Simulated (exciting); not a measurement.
The Mg K edge of atom 3 in MgSe, space group P6_3mc, with 4 Se at 2.57 Å (tetrahedral, site symmetry 3m), was computed at 2 levels: exchange and screened direct term (singlet BSE) and independent particles. Common settings: exciting, all-electron LAPW+lo, LDA, 4×4×2 shifted k points, 36 conduction bands, |G+q| up to 3 bohr⁻¹, full RPA screening with nempty = 67, Lorentzian half width 0.45 eV.

Energy from the Kohn–Sham onset, core level to the lowest empty state found on the meshes used; all runs on one relative scale:

| E (eV) | run 1 | run 2 |
| --- | --- | --- |
| -3.5 | 0.01 | 0.03 |
| -3.0 | 0.01 | 0.03 |
| -2.5 | 0.01 | 0.04 |
| -2.0 | 0.01 | 0.06 |
| -1.5 | 0.02 | 0.08 |
| -1.0 | 0.02 | 0.12 |
| -0.5 | 0.02 | 0.21 |
| 0.0 | 0.03 | 0.48 |
| 0.5 | 0.05 | 1.14 |
| 1.0 | 0.08 | 0.92 |
| 1.5 | 0.16 | 0.73 |
| 2.0 | 0.23 | 0.77 |
| 2.5 | 0.24 | 0.82 |
| 3.0 | 0.28 | 0.78 |
| 3.5 | 0.35 | 0.68 |
| 4.0 | 0.42 | 0.54 |
| 4.5 | 0.53 | 0.46 |
| 5.0 | 0.53 | 0.46 |
| 5.5 | 0.48 | 0.47 |
| 6.0 | 0.45 | 0.48 |
| 6.5 | 0.49 | 0.42 |
| 7.0 | 0.51 | 0.38 |
| 7.5 | 0.55 | 0.33 |
| 8.0 | 0.45 | 0.37 |
| 8.5 | 0.40 | 0.39 |
| 9.0 | 0.41 | 0.40 |
| 9.5 | 0.42 | 0.42 |
| 10.0 | 0.41 | 0.45 |
| 10.5 | 0.45 | 0.38 |
| 11.0 | 0.51 | 0.35 |
| 11.5 | 0.53 | 0.28 |
| 12.0 | 0.55 | 0.24 |
| 12.5 | 0.46 | 0.25 |
| 13.0 | 0.38 | 0.27 |
| 13.5 | 0.37 | 0.28 |
| 14.0 | 0.39 | 0.28 |
| 14.5 | 0.39 | 0.29 |
| 15.0 | 0.40 | 0.30 |
| 15.5 | 0.40 | 0.33 |
| 16.0 | 0.43 | 0.31 |
| 16.5 | 0.51 | 0.28 |
| 17.0 | 0.50 | 0.25 |
| 17.5 | 0.52 | 0.22 |
| 18.0 | 0.44 | 0.22 |
| 18.5 | 0.44 | 0.20 |

Which run is which, and why?

Run 1: independent particles; highest local maximum in the window at 11.9 eV. Run 2: exchange and screened direct term (singlet BSE); highest local maximum in the window at 0.6 eV. The attractive direct term pulls weight down: the curves pass 0.18 at 1.7 and -0.6 eV in the order of the runs. Fine structure above the first lines is partly noise of the 32-point mesh.

Measured cost of this study's runs, whether or not they are used above (exciting, LDA, LAPW, MgSe, 4 atoms, k-mesh 4×4×2), on shared hosts:

| run | empty bands | hardware | runs | wall time |
| --- | --- | --- | --- | --- |
| SCF | – | 2 MPI ranks of Arm Neoverse V1 | 2 | 27 to 28 s each |
| core-level BSE | 36 | 2 MPI ranks of Arm Neoverse V1 | 1 | 22 min |
| independent-particle core spectrum, from stored matrix elements | 36 | 2 threads of Arm Neoverse V1 | 1 | 1.5 s |

Each time is that of one step. Some steps read the files of earlier runs, which need not all be listed here.

[Hosts, paths, dates, database ids (printed as entryN), source tags and the programs' standing remarks are cut or masked in the printed files.]
